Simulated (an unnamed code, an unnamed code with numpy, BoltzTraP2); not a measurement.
# BeTe: |S| of electrons against n = N_ionised, fitted and tested on a withheld row

System: BeTe, 2 Be and 2 Te in the cell, space group P6_3mc. Cell as run: a = 3.911, b = 3.911, c = 6.463 Å, angles 90.0, 90.0, 120.0°, 4 atoms. From the study “What limits the mobility in BeTe”.

Method: DFT LDA, scalar-relativistic, plane waves, PAW (unnamed code). Settings shared by all rows: cutoff 420 eV. The relaxation-time mobilities include in-scattering, computed again from the inputs after a first pass without it. The continuum model cannot tell whether a carrier traps itself on a few atoms, as holes do in many halides and oxides. Two models stand side by side: the polaron model dresses the carrier and counts polar modes alone, while the relaxation-time model keeps the bare mass and adds acoustic and impurity scattering, so their mobilities need not agree. Hellwarth's formula also reads low where kT is well under the phonon energy, by about 3kT/2ħω. These are closed-form models on parabolic, isotropic bands, good for trends.

Parabolic valleys; elastic rates added, polar scattering with in-scattering (Rode's ladder).

Computed values, one withheld:

| n = N_ionised (cm⁻³) | \|S\| of electrons (μV/K) |
| --- | --- |
| 1.000e15 | 971 |
| 1.000e16 | 781 |
| 1.000e17 | 603 |
| 1.000e18 | ? |
| 1.000e19 | 254 |
| 1.000e20 | 95 |

**Question.** Choose a law, fit it, and give the withheld |S| of electrons (n = N_ionised = 1.000e18 cm⁻³).

**Law.** For a non-degenerate semiconductor the Seebeck coefficient moves by (k/e) ln 10 = 198 μV/K for each decade of carriers, a straight line in log10 n. Only rows with |S| over 200 μV/K (a picked bound, near the onset of degeneracy) and past any maximum of |S| are used. In symbols, S = c0 + c1 log10 n, with |S| of electrons in μV/K.

**Fit.** Least squares on 4 rows: the means are 16.75 for log10 n and 652.25 for the value; the sums about the means are Sxx = 8.75 and Sxy = -1562.75. So c1 = Sxy/Sxx = -178.6 and c0 = 652.25 − c1 × 16.75 = 3643.8.

| n = N_ionised (cm⁻³) | log10 n | computed | fit | computed − fit |
| --- | --- | --- | --- | --- |
| 1.000e15 | 15 | 971 | 964.8 | 6.2 |
| 1.000e16 | 16 | 781 | 786.2 | -5.2 |
| 1.000e17 | 17 | 603 | 607.6 | -4.6 |
| 1.000e19 | 19 | 254 | 250.4 | 3.6 |

The slope is -179 μV/K a decade, 90 % of the non-degenerate 198.

**Prediction.** At n = N_ionised = 1.000e18 cm⁻³, log10 n = 18, so the law predicts 429.0 μV/K. The computed value is 437 μV/K, 8.0 above the prediction (1.9 % of it). The row lies between fitted rows, so this is an interpolation. The miss is 1.6 times the rms residual of the fit, 5.0.

Wall times in the study that this comes from, which may hold more runs than are used here (LDA, BeTe, 4 atoms), all on 2 threads of Arm Neoverse V2, shared host:

| program | run | k-mesh | cutoff | dense mesh | runs | wall time |
| --- | --- | --- | --- | --- | --- | --- |
| unnamed code | SCF | 6×6×4 | 420 eV | – | 1 | 2.2 s |
| unnamed code | cell relaxation | 9×9×4 | 420 eV | – | 2 | 13 to 18 s each |
| unnamed code | SCF, dense-mesh levels and bands, from a saved state | 9×9×4 | 420 eV | 18×18×10 | 1 | 25 s |
| unnamed code | SCF and states at listed k-points, from a saved state | 9×9×4 | 420 eV | – | 1 | 22 s |
| BoltzTraP2 | BoltzTraP2 interpolation and integration | – | – | 18×18×10 | 1 | 5.3 s |
| unnamed code | relaxation of atoms and states at listed k-points | 6×6×4 | 420 eV | – | 6 | 4.5 to 12 s each |
| unnamed code | DFPT phonons | 9×9×4 | 420 eV | – | 1 | 1.9 min |

[Hosts, paths, dates, database ids (printed as entryN), source tags and the programs' standing remarks are cut or masked in the printed files.]
